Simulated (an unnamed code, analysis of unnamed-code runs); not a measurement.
# NaS (P6_3/mmc), nudged elastic band: V_S hop (2.1 Å) (q = +1)

Aim: the barrier of one jump in NaS (P6_3/mmc) at charge +1: V_S hop (2.1 Å). The model is a cell of 32 host atoms with 1 S taken out; S is the atom that moves.

Program: the unnamed code. Level of theory: plane-wave PAW DFT, PBEsol; nudged elastic band between two relaxed defect structures at fixed charge in a uniform background. Results are calculated unless marked as measured.

## Step 1: Starting point

The cell holds 31 atoms: 16 Na and 15 S. Cell: a = 8.918 Å, b = 8.918 Å, c = 10.065 Å, α = 90.0°, β = 90.0°, γ = 120.0°. It derives from NaS (space group P6_3/mmc). Nearest the centre at fractional (0.333, 0.667, 0.249): S14 at 1.07 Å, Na11 at 2.57 Å, Na3 at 2.57 Å, Na26 at 2.57 Å, Na9 at 3.59 Å, Na16 at 3.59 Å, Na24 at 3.59 Å, Na10 at 3.61 Å. The cell carries charge +1.

The cell's shortest repeat is 8.9 Å.

## Step 2: Relaxation of the start point, charge +1

The ends come first: from an unrelaxed start the top is counted from too high an energy, and the barrier comes out too low. Small random displacements break the symmetry of the ideal sites, so that the defect can distort if it gains by it. The charge of +1 is set by the electron count, and a uniform background keeps the cell neutral. The cell holds an odd number of electrons, so the run is spin-polarised with the moment held at 1 μB.

File qp1_M1.start/input.yaml:

```yaml
crystal:
  lattice:
    - [8.91764388, 0.0, 0.0]
    - [-4.45882194, 7.72290614, 0.0]
    - [0.0, 0.0, 10.06536459]
  atoms:
    - { symbol: Na, position: [0.0, 0.0, 0.0] }
    - { symbol: Na, position: [0.0, 0.0, 0.5] }
    - { symbol: Na, position: [0.16666667, 0.33333333, 0.25] }
    - { symbol: Na, position: [0.33333333, 0.16666667, 0.75] }
    - { symbol: S, position: [0.16666667, 0.33333333, 0.6425377] }
    - { symbol: S, position: [0.33333333, 0.16666667, 0.1425377] }
    - { symbol: S, position: [0.33333333, 0.16666667, 0.3574623] }
    - { symbol: S, position: [0.16666667, 0.33333333, 0.8574623] }
    - { symbol: Na, position: [0.0, 0.5, 0.0] }
    - { symbol: Na, position: [0.0, 0.5, 0.5] }
    - { symbol: Na, position: [0.16666667, 0.83333333, 0.25] }
    - { symbol: Na, position: [0.33333333, 0.66666667, 0.75] }
    - { symbol: S, position: [0.16666667, 0.83333333, 0.6425377] }
    - { symbol: S, position: [0.33333333, 0.66666667, 0.1425377] }
    - { symbol: S, position: [0.16666667, 0.83333333, 0.8574623] }
    - { symbol: Na, position: [0.5, 0.0, 0.0] }
    - { symbol: Na, position: [0.5, 0.0, 0.5] }
    - { symbol: Na, position: [0.66666667, 0.33333333, 0.25] }
    - { symbol: Na, position: [0.83333333, 0.16666667, 0.75] }
    - { symbol: S, position: [0.66666667, 0.33333333, 0.6425377] }
    - { symbol: S, position: [0.83333333, 0.16666667, 0.1425377] }
    - { symbol: S, position: [0.83333333, 0.16666667, 0.3574623] }
    - { symbol: S, position: [0.66666667, 0.33333333, 0.8574623] }
    - { symbol: Na, position: [0.5, 0.5, 0.0] }
    - { symbol: Na, position: [0.5, 0.5, 0.5] }
    - { symbol: Na, position: [0.66666667, 0.83333333, 0.25] }
    - { symbol: Na, position: [0.83333333, 0.66666667, 0.75] }
    - { symbol: S, position: [0.66666667, 0.83333333, 0.6425377] }
    - { symbol: S, position: [0.83333333, 0.66666667, 0.1425377] }
    - { symbol: S, position: [0.83333333, 0.66666667, 0.3574623] }
    - { symbol: S, position: [0.66666667, 0.83333333, 0.8574623] }
total_charge: 1
basis:
  ecutwfc: 420
  xc_grid: 2
hamiltonian:
  xc: pbesol
kpoints:
  mp_grid: { grid: [1, 1, 1], shift: [0.25, 0.25, 0.25] }
magnetization:
  spin_polarized: true
  initial_magnetization: 1
  spin_locking: { lock_magnetization: hard }
scf:
  occupations: { method: fixed }
  max_iter: 80
output:
  forces: true
relax:
  f_tol: 0.02
  max_steps: 70
  random_displacement: { amplitude: 0.03, seed: 919 }
```

Launch:

```sh
> dft run input.yaml --threads 4 --pin off --max-ram 7536MiB --backend cpu --events-out ev --progress --plain --runs-dir out
```

Numbers of over 12 decimals in the logs are rounded to 6 here.

What it wrote:

```text
[... repeated set-up lines and file paths are left out, and long positions are rounded to six places ...]
The last accepted step is kept in <dir> (removed where the run ends without a failure and the disk answers)
Engine: dft, x86_64-unknown-linux-gnu
Pseudopotentials: kind: paw
Pseudopotential: Na, paw, valence charge 9, recommended cutoff 420 eV (normal), Na.paw
Pseudopotential: S, paw, valence charge 6, recommended cutoff 420 eV (normal), S.paw
Functional definition: PBEsol
  exchange = pbesol_x
  correlation = pbesol_c
Crystal: 31 atoms, lattice volume = 693.203 Å³
Basis set: ecut = 420 eV, 13539 PW (Γ), exchange–correlation on 120×120×144 points (8 copies of the dense FFT grid, shifted against one another)
Bands: 148, of which v1, the nominal top of the filled ones, is band 117 counted from 1 (116 counted from 0)
Symmetry: 1 space group operations
k-points: 1
Non-local potential: Na, projectors of the file, l = 0: 3, l = 1: 2, l = 2: 1
Non-local potential: S, projectors of the file, l = 0: 2, l = 1: 2, l = 2: 2
PAW form: soft (Blöchl's): semilocal exchange-correlation on the pseudo side does not see the compensation charge
PAW frozen core: Na, regenerated for the run's functional, and the local potential with it (the file was generated under x = pbe(κ = 0.804, μ = 0.219515), c = pbe(β = 0.066725))
PAW frozen core: S, regenerated for the run's functional, and the local potential with it (the file was generated under x = pbe(κ = 0.804, μ = 0.219515), c = pbe(β = 0.066725))
PAW one-centre angular grid: Na, 110 points (default); XC on 64 Gauss nodes
PAW one-centre angular grid: S, 110 points (default); XC on 64 Gauss nodes
Initial density: superposition of atomic densities (chi_scale 0.1, normalization cell, long waves kept (reshape's long-wave potential 0.18 eV rms))
Starting moments: Σ|m| = 1 μB on 31 of 31 sites
Initial wavefunctions: pseudopotential atomic-orbital guess
Functional: x = pbesol(κ = 0.804, μ = 0.123457), c = pbesol(β = 0.046)
SCF iter   1: F=—  HF=-36927.057455 eV  |F-HF|=—  |Δ(HF+E_count)|=         —  Δρ=3.08e-2 (↑2.72e-2 ↓3.08e-2)  dr2=2.27e1  dr2_m=5.55e-2  M=1.000 μB ∫|m|=1.022 μB  β_m=0.30  ethr=3.10e-3  ⟨swp⟩=5.0  Hψ=953  notcnv=0  defer=53
preconditioner: auto → Resta (q_TF=auto, 2.275 Å⁻¹)  ε∞=3.4  [insulator: Δε(μ)=0.128 eV  Ē_g=9.279 eV  n_scr=144 (ndim 8)  ℏωp=14.5 eV  f_vac=0.001  ε∞_Penn≈3.4]
spin=Collinear: Resta preconditioning applied to the charge; magnetization (m = ρ↑ − ρ↓) channel mixes plain (no charge-response kernel on spin).
SCF iter   2: F=—  HF=-36921.048850 eV  |F-HF|=—  |Δ(HF+E_count)|=    6.01e0  Δρ=1.93e-2 (↑1.70e-2 ↓1.93e-2)  dr2=9.55e0  dr2_m=2.42e-2  M=1.000 μB ∫|m|=1.024 μB  β_m=0.54  ethr=3.10e-3  ⟨swp⟩=2.0  Hψ=528  notcnv=0  defer=50
SCF iter   3: F=—  HF=-36917.180229 eV  |F-HF|=—  |Δ(HF+E_count)|=    3.87e0  Δρ=7.97e-3 (↑3.76e-3 ↓7.97e-3)  dr2=1.53e0  dr2_m=6.98e-2  M=1.000 μB ∫|m|=1.065 μB  β_m=0.77  ethr=3.10e-3  ⟨swp⟩=3.0  Hψ=529  notcnv=0  defer=58
SCF iter   4: F=—  HF=-36917.386073 eV  |F-HF|=—  |Δ(HF+E_count)|=   2.06e-1  Δρ=6.88e-3 (↑2.71e-3 ↓6.88e-3)  dr2=1.77e0  dr2_m=4.23e-2  M=1.000 μB ∫|m|=1.092 μB  β_m=0.64  ethr=6.55e-4  ⟨swp⟩=2.5  Hψ=362  notcnv=0  defer=59
SCF iter   5: F=—  HF=-36917.097090 eV  |F-HF|=—  |Δ(HF+E_count)|=   2.89e-1  Δρ=4.45e-3 (↑8.42e-4 ↓4.45e-3)  dr2=5.37e-1  dr2_m=2.64e-2  M=1.000 μB ∫|m|=1.080 μB  β_m=0.73  ethr=6.55e-4  ⟨swp⟩=2.0  Hψ=372  notcnv=0  defer=58
SCF iter   6: F=—  HF=-36917.035529 eV  |F-HF|=—  |Δ(HF+E_count)|=   6.16e-2  Δρ=2.63e-3 (↑3.86e-4 ↓2.63e-3)  dr2=1.75e-1  dr2_m=1.04e-2  M=1.000 μB ∫|m|=1.068 μB  β_m=0.86  ethr=2.30e-4  ⟨swp⟩=2.0  Hψ=284  notcnv=0  defer=58
SCF iter   7: F=—  HF=-36917.025667 eV  |F-HF|=—  |Δ(HF+E_count)|=   9.86e-3  Δρ=1.66e-3 (↑2.46e-4 ↓1.66e-3)  dr2=6.33e-2  dr2_m=4.05e-3  M=1.000 μB ∫|m|=1.064 μB  β_m=0.72  ethr=7.50e-5  ⟨swp⟩=2.0  Hψ=302  notcnv=0  defer=59
SCF iter   8: F=—  HF=-36917.027662 eV  |F-HF|=—  |Δ(HF+E_count)|=   2.00e-3  Δρ=3.37e-3 (↑1.90e-4 ↓3.37e-3)  dr2=2.62e-1  dr2_m=1.73e-2  M=1.000 μB ∫|m|=1.060 μB  β_m=0.53  ethr=2.71e-5  ⟨swp⟩=2.0  Hψ=328  notcnv=0  defer=59  recentre
SCF iter   9: F=—  HF=-36917.023433 eV  |F-HF|=—  |Δ(HF+E_count)|=   4.23e-3  Δρ=1.03e-3 (↑1.14e-4 ↓1.03e-3)  dr2=2.42e-2  dr2_m=1.70e-3  M=1.000 μB ∫|m|=1.064 μB  β_m=0.54  ethr=2.71e-5  ⟨swp⟩=2.0  Hψ=299  notcnv=0  defer=57
SCF iter  10: F=—  HF=-36917.022731 eV  |F-HF|=—  |Δ(HF+E_count)|=   7.02e-4  Δρ=5.22e-4 (↑4.95e-5 ↓5.22e-4)  dr2=6.09e-3  dr2_m=4.44e-4  M=1.000 μB ∫|m|=1.064 μB  β_m=0.61  ethr=1.04e-5  ⟨swp⟩=1.5  Hψ=281  notcnv=0  defer=58
SCF iter  11: F=—  HF=-36917.023058 eV  |F-HF|=—  |Δ(HF+E_count)|=   3.26e-4  Δρ=4.81e-4 (↑3.96e-5 ↓4.81e-4)  dr2=4.80e-3  dr2_m=3.67e-4  M=1.000 μB ∫|m|=1.062 μB  β_m=0.65  ethr=2.61e-6  ⟨swp⟩=2.0  Hψ=288  notcnv=0  defer=49
SCF iter  12: F=—  HF=-36917.022988 eV  |F-HF|=—  |Δ(HF+E_count)|=   6.98e-5  Δρ=2.19e-4 (↑2.76e-5 ↓2.19e-4)  dr2=1.17e-3  dr2_m=7.19e-5  M=1.000 μB ∫|m|=1.065 μB  β_m=0.55  ethr=2.06e-6  ⟨swp⟩=1.5  Hψ=273  notcnv=0  defer=50
SCF iter  13: F=—  HF=-36917.022965 eV  |F-HF|=—  |Δ(HF+E_count)|=   2.26e-5  Δρ=1.44e-4 (↑1.55e-5 ↓1.44e-4)  dr2=4.37e-4  dr2_m=3.18e-5  M=1.000 μB ∫|m|=1.065 μB  β_m=0.48  ethr=5.02e-7  ⟨swp⟩=1.0  Hψ=248  notcnv=0  defer=50
SCF iter  14: F=—  HF=-36917.022957 eV  |F-HF|=—  |Δ(HF+E_count)|=   8.00e-6  Δρ=1.15e-4 (↑8.53e-6 ↓1.15e-4)  dr2=2.97e-4  dr2_m=2.06e-5  M=1.000 μB ∫|m|=1.065 μB  β_m=0.72  ethr=1.88e-7  ⟨swp⟩=1.0  Hψ=248  notcnv=0  defer=50
SCF iter  15: F=—  HF=-36917.022949 eV  |F-HF|=—  |Δ(HF+E_count)|=   8.09e-6  Δρ=2.98e-5 (↑3.88e-6 ↓2.98e-5)  dr2=2.14e-5  dr2_m=1.39e-6  M=1.000 μB ∫|m|=1.064 μB  β_m=0.64  ethr=1.27e-7  ⟨swp⟩=1.0  Hψ=248  notcnv=0  defer=50
SCF iter  16: F=-36917.022948 eV  HF=-36917.022949 eV  |F-HF|=4.86e-8  |Δ(HF+E_count)|=   7.90e-7  Δρ=3.77e-6 (↑1.37e-6 ↓3.77e-6)  dr2=2.21e-7  dr2_m=1.87e-8  M=1.000 μB ∫|m|=1.064 μB  ethr=4.29e-9  ⟨swp⟩=3.0  Hψ=619  notcnv=0
SCF 1 converged in 16 iterations: F = -36917.022948 eV  dr2 = 2.21e-7
  greatest PAW one-centre occupation: 0.999 electrons in one spin orbital (limit 2), on the Na atom at site 17 (counted from 0), in its partial waves of l = 0
relax step   1: F+E_penalty+E_count = -36917.02294846 eV  Δ(F+E_penalty+E_count) = +0.000e0 eV  max|allowed force component| = 5.626e-1 eV/Å  Δτ_max = 0.0000 Å  (16 SCF iters, dr2 threshold 1.00e-5 eV, accepted)
[... the SCF cycles and remarks between the steps are left out from here to the last step ...]
[...]
SCF iter   2: F=—  HF=-36917.387068 eV  |F-HF|=—  |Δ(HF+E_count)|=   3.04e-3  Δρ=6.65e-4 (↑5.51e-4 ↓6.65e-4)  dr2=6.81e-3  dr2_m=5.33e-5  M=1.000 μB ∫|m|=1.063 μB  β_m=0.61  ethr=6.35e-6  ⟨swp⟩=1.0  Hψ=312  notcnv=0  defer=58
SCF iter   3: F=—  HF=-36917.384371 eV  |F-HF|=—  |Δ(HF+E_count)|=   2.70e-3  Δρ=2.83e-4 (↑9.03e-5 ↓2.83e-4)  dr2=2.27e-3  dr2_m=9.53e-5  M=1.000 μB ∫|m|=1.062 μB  β_m=0.52  ethr=2.92e-6  ⟨swp⟩=2.5  Hψ=419  notcnv=0  defer=58
SCF iter   4: F=—  HF=-36917.384101 eV  |F-HF|=—  |Δ(HF+E_count)|=   2.70e-4  Δρ=5.94e-5 (↑3.53e-5 ↓5.94e-5)  dr2=9.99e-5  dr2_m=3.29e-6  M=1.000 μB ∫|m|=1.062 μB  β_m=0.53  ethr=9.75e-7  ⟨swp⟩=1.5  Hψ=263  notcnv=0  defer=48
SCF iter   5: F=—  HF=-36917.384477 eV  |F-HF|=—  |Δ(HF+E_count)|=   3.76e-4  Δρ=2.50e-5 (↑1.96e-5 ↓2.50e-5)  dr2=1.53e-5  dr2_m=3.36e-7  M=1.000 μB ∫|m|=1.062 μB  β_m=0.62  ethr=4.29e-8  ⟨swp⟩=2.0  Hψ=352  notcnv=0  defer=48
SCF iter   6: F=—  HF=-36917.384479 eV  |F-HF|=—  |Δ(HF+E_count)|=   2.55e-6  Δρ=1.52e-5 (↑7.75e-6 ↓1.52e-5)  dr2=6.85e-6  dr2_m=2.21e-7  M=1.000 μB ∫|m|=1.062 μB  β_m=0.59  ethr=6.58e-9  ⟨swp⟩=2.0  Hψ=317  notcnv=0  defer=48
SCF iter   7: F=—  HF=-36917.384479 eV  |F-HF|=—  |Δ(HF+E_count)|=   9.19e-8  Δρ=4.58e-6 (↑3.18e-6 ↓4.58e-6)  dr2=6.53e-7  dr2_m=1.33e-8  M=1.000 μB ∫|m|=1.062 μB  β_m=0.62  ethr=2.94e-9  ⟨swp⟩=2.0  Hψ=311  notcnv=0  defer=48
iter 8 did not close the SCF: its close was put off for a magnetic moment that had not settled (scf_convergence_deferred on its scf_iter line)
SCF iter   8: F=-36917.384480 eV  HF=-36917.384480 eV  |F-HF|=4.48e-8  |Δ(HF+E_count)|=   2.07e-7  Δρ=1.27e-6 (↑1.18e-6 ↓1.27e-6)  dr2=5.50e-8  dr2_m=3.60e-10  M=1.000 μB ∫|m|=1.062 μB  β_m=0.69  ethr=4.29e-11  ⟨swp⟩=2.5  Hψ=830  notcnv=0
SCF iter   9: F=-36917.384480 eV  HF=-36917.384480 eV  |F-HF|=6.96e-9  |Δ(HF+E_count)|=   5.17e-8  Δρ=5.05e-7 (↑4.23e-7 ↓5.05e-7)  dr2=7.81e-9  dr2_m=1.05e-10  M=1.000 μB ∫|m|=1.062 μB  ethr=2.36e-11  ⟨swp⟩=1.0  Hψ=657  notcnv=0
SCF 5 converged in 9 iterations: F = -36917.384480 eV  dr2 = 7.81e-9
relax step   5: F+E_penalty+E_count = -36917.38447956 eV  Δ(F+E_penalty+E_count) = -2.756e-3 eV  max|allowed force component| = 1.230e-2 eV/Å  Δτ_max = 0.0379 Å  (9 SCF iters, accepted)
SCF converged after 9 iterations
Stability checked in part: among states of this total moment the steps that led to this state did not find it unstable. No probe was made; neither looks for a lower state of another moment (fixed_total_moment; see scf.lower_state_search)
Magnetization: 1.0000 μB (117.0000 up, 116.0000 down)
Absolute magnetization: 1.0608 μB (∫|ρ↑−ρ↓|, with the PAW one-centre terms)
Spin contamination: 0.0007 ħ² per cell (⟨S²⟩ above its minimum at these occupations)
Per-site moments (μB) at R_I (Å): [(0.00121595, 1.203961), (0.00116659, 1.196980), (9.318760457561158e-5, 1.087874), [... 28 left out ...]
Free energy (F): -36917.384480 eV
Harris-Foulkes:  -36917.384480 eV  (|F-HF|=6.96e-9)
Internal energy: -36917.384480 eV  (E = F + TS)
E sigma→0 (E₀):  -36917.384480 eV
Fermi energy:    3.230155 (↑ 3.213590, ↓ 3.230155) eV
--- Per-component energies (eV) ---
  E_band       = -3537.908844
  E_kinetic    = 3528.334742
  E_local      = -23328.232927  (includes V_loc(G=0)·N_el)
  E_nonlocal   = 2283.966608
  E_hartree    = 8386.631042
  E_xc         = -2050.994770
  E_vxc        = -2098.137020  (∫ρ·V_xc dr)
  E_paw        = -12816.414247  (= ΣΔE_a)
  E_vpaw       = -697.102799  (= ΣTr[D̂ρ^β])
  E_aug_tail   = -0.000356  (compensation charges beyond the density's cutoff)
  E_ewald      = -12922.478910
  E_core_change = 1.804340  (= ΣΔE_core)
  E_smearing   = -0.000000  (= −TS)
  E_closure    = 0.000000  (closes the sum)
  E_deformation_potential = 10.350539  (in the stress; not in F)
  Σ components = -36917.384480   (vs F -36917.384480, Δ=0.00e0)
--- Forces (eV/Å), atoms counted from 1 ---
  atom   1  Na    -0.00045118     0.00124122     0.00195220
  atom   2  Na     0.00016454    -0.00050422     0.00198461
  atom   3  Na     0.00102438    -0.00103818     0.00114558
  atom   4  Na     0.00068158     0.00117604     0.00313158
  atom   5  S      0.00364469     0.00161585    -0.00673061
  atom   6  S     -0.00382874    -0.00241125    -0.00029085
  atom   7  S      0.00408610    -0.00229182     0.00148877
  atom   8  S     -0.00014074     0.00218889     0.01229827
  atom   9  Na    -0.00225367    -0.00587673    -0.00422800
  atom  10  Na    -0.00338008    -0.00307844    -0.00719715
  atom  11  Na    -0.00320317     0.00339734    -0.00202718
  atom  12  Na    -0.00228279    -0.00117869    -0.00379586
  atom  13  S     -0.00450024     0.00372610     0.00302604
  atom  14  S     -0.00146027     0.00523062     0.00586074
  atom  15  S      0.00258250    -0.00458851     0.00023240
  atom  16  Na     0.00252999     0.00328579    -0.00613380
  atom  17  Na     0.00026445     0.00336721    -0.00531242
  atom  18  Na     0.00071803    -0.00148526     0.00045842
  atom  19  Na     0.00085610     0.00112293    -0.00219226
  atom  20  S     -0.00405283     0.00396098     0.00056524
  atom  21  S      0.00718891    -0.00426209    -0.00726950
  atom  22  S     -0.00749381     0.00232553     0.01031603
  atom  23  S     -0.00064744     0.00034724    -0.00233963
  atom  24  Na    -0.00029381    -0.00209350     0.00289209
  atom  25  Na     0.00315914    -0.00430436    -0.00539649
  atom  26  Na     0.00170638     0.00174794    -0.00062206
  atom  27  Na     0.00049785    -0.00174809     0.00097631
  atom  28  S      0.00366804    -0.00066542     0.00477553
  atom  29  S      0.00287407     0.00972061     0.00427882
  atom  30  S      0.00038730    -0.00326819    -0.00208039
  atom  31  S     -0.00204147    -0.00565806     0.00025144
  max |Σ_I F_I| component: 1.79e-5 eV/Å
--- Relaxed structure (5 steps of the walk, 5 accepted, 0 SCFs on fresh bases) ---
  F+E_penalty+E_count = -36917.38447956 eV   max|allowed force component| = 1.230e-2 eV/Å
  atoms:
    - { symbol: Na, position: [-0.000109, -0.002221, -0.003270] }
    - { symbol: Na, position: [0.001716, -0.001753, 0.498340] }
    - { symbol: Na, position: [0.167409, 0.341106, 0.249690] }
    - { symbol: Na, position: [0.336224, 0.162929, 0.755149] }
    - { symbol: S, position: [0.166914, 0.330187, 0.633417] }
    - { symbol: S, position: [0.328698, 0.167978, 0.139596] }
    - { symbol: S, position: [0.330647, 0.168310, 0.352808] }
    - { symbol: S, position: [0.170427, 0.331277, 0.846716] }
    - { symbol: Na, position: [0.030462, 0.516991, 0.010071] }
    - { symbol: Na, position: [-0.010049, 0.498128, 0.502696] }
    - { symbol: Na, position: [0.166132, 0.832897, 0.247098] }
    - { symbol: Na, position: [0.334110, 0.665245, 0.747088] }
    - { symbol: S, position: [0.167434, 0.832063, 0.634693] }
    - { symbol: S, position: [0.329786, 0.668458, 0.175095] }
    - { symbol: S, position: [0.169279, 0.831913, 0.849347] }
    - { symbol: Na, position: [0.481716, -0.030561, 0.010634] }
    - { symbol: Na, position: [0.502242, 0.008616, 0.502638] }
    - { symbol: Na, position: [0.661976, 0.335864, 0.237728] }
    - { symbol: Na, position: [0.836676, 0.162686, 0.753637] }
    - { symbol: S, position: [0.669327, 0.329883, 0.650526] }
    - { symbol: S, position: [0.829148, 0.167530, 0.141003] }
    - { symbol: S, position: [0.831279, 0.168538, 0.352969] }
    - { symbol: S, position: [0.671848, 0.331600, 0.862616] }
    - { symbol: Na, position: [0.482102, 0.516490, 0.013755] }
    - { symbol: Na, position: [0.507193, 0.492302, 0.503052] }
    - { symbol: Na, position: [0.657257, 0.830423, 0.249520] }
    - { symbol: Na, position: [0.837030, 0.665185, 0.756080] }
    - { symbol: S, position: [0.669499, 0.829641, 0.635615] }
    - { symbol: S, position: [0.829112, 0.667277, 0.140088] }
    - { symbol: S, position: [0.832739, 0.670200, 0.353330] }
    - { symbol: S, position: [0.666515, 0.831054, 0.849215] }
```

It took 22 s on 4 threads of Intel Xeon 6975P-C (Granite Rapids), shared host; peak memory 1.3 GiB.

Relaxation path:

```tsv
step	energy less that of the first step (eV)	largest force component (eV/Å)
1	0.0000	0.5626
2	-0.2758	0.2753
3	-0.3486	0.0816
4	-0.3588	0.0424
5	-0.3615	0.0123
```

The atoms that moved most (Å, from the sites as typed, ahead of the random displacement, the mean shift of all atoms taken out):

```tsv
atom	dx	dy	dz	length
S14	-0.038	0.017	0.325	0.328
Na24	-0.232	0.131	0.136	0.299
Na9	0.197	0.134	0.099	0.258
Na16	-0.025	-0.233	0.104	0.256
Na18	-0.052	0.023	-0.126	0.138
S8	0.044	-0.013	-0.111	0.120
Na25	0.100	-0.056	0.028	0.118
S5	0.018	-0.021	-0.095	0.098
```

Final coordinates:

```xyz
31
Lattice="8.9176 0.0000 0.0000 -4.4588 7.7229 0.0000 0.0000 0.0000 10.0654" Properties=species:S:1:pos:R:3 pbc="T T T"
Na    0.0089   -0.0172   -0.0329
Na    0.0231   -0.0135    5.0160
Na   -0.0280    2.6343    2.5132
Na    2.2719    1.2583    7.6009
S     0.0162    2.5500    6.3756
S     2.1822    1.2973    1.4051
S     2.1981    1.2998    3.5511
S     0.0427    2.5584    8.5225
Na   -2.0335    3.9927    0.1014
Na   -2.3107    3.8470    5.0598
Na   -2.2322    6.4324    2.4871
Na    0.0133    5.1376    7.5197
S    -2.2169    6.4259    6.3884
S    -0.0396    5.1624    1.7624
S    -2.1998    6.4248    8.5490
Na    4.4320   -0.2360    0.1070
Na    4.4404    0.0665    5.0592
Na    4.4057    2.5938    2.3928
Na    6.7358    1.2564    7.5856
S     4.4979    2.5477    6.5478
S     6.6471    1.2938    1.4192
S     6.6616    1.3016    3.5528
S     4.5128    2.5609    8.6825
Na    1.9963    3.9888    0.1384
Na    2.3279    3.8020    5.0634
Na    2.1585    6.4133    2.5115
Na    4.4984    5.1372    7.6102
S     2.2711    6.4072    6.3977
S     4.4185    5.1533    1.4100
S     4.4378    5.1759    3.5564
S     2.2382    6.4182    8.5477
```

Neighbours of S14 at the end:

```tsv
atom	distance (Å)
Na11	2.635
Na3	2.637
Na26	2.638
Na9	2.847
Na16	2.854
Na24	2.856
S15	4.124
S31	4.186
S8	4.209
Na10	4.214
Na17	4.216
```

Numbers from this step:

* free energy: -36917.3845 eV
* total moment: 1 μB
* integral of the absolute spin density: 1.061 μB
* spin contamination: 7.28e-4
* largest move from the ideal geometry of this structure, a common shift of the far atoms taken out: 0.3515 Å

The relaxation gained 0.362 eV and ended with a largest force component of 0.012 eV/Å.

(Part 1 of 4 ends here.)

[Logs are printed without paths, hosts, clocks, repeated set-up lines and the standing remarks that a program may print on its own settings, such as how far it seeks lower states.]

[Hosts, paths, dates, database ids (printed as entryN), source tags and the programs' standing remarks are cut or masked in the printed files.]
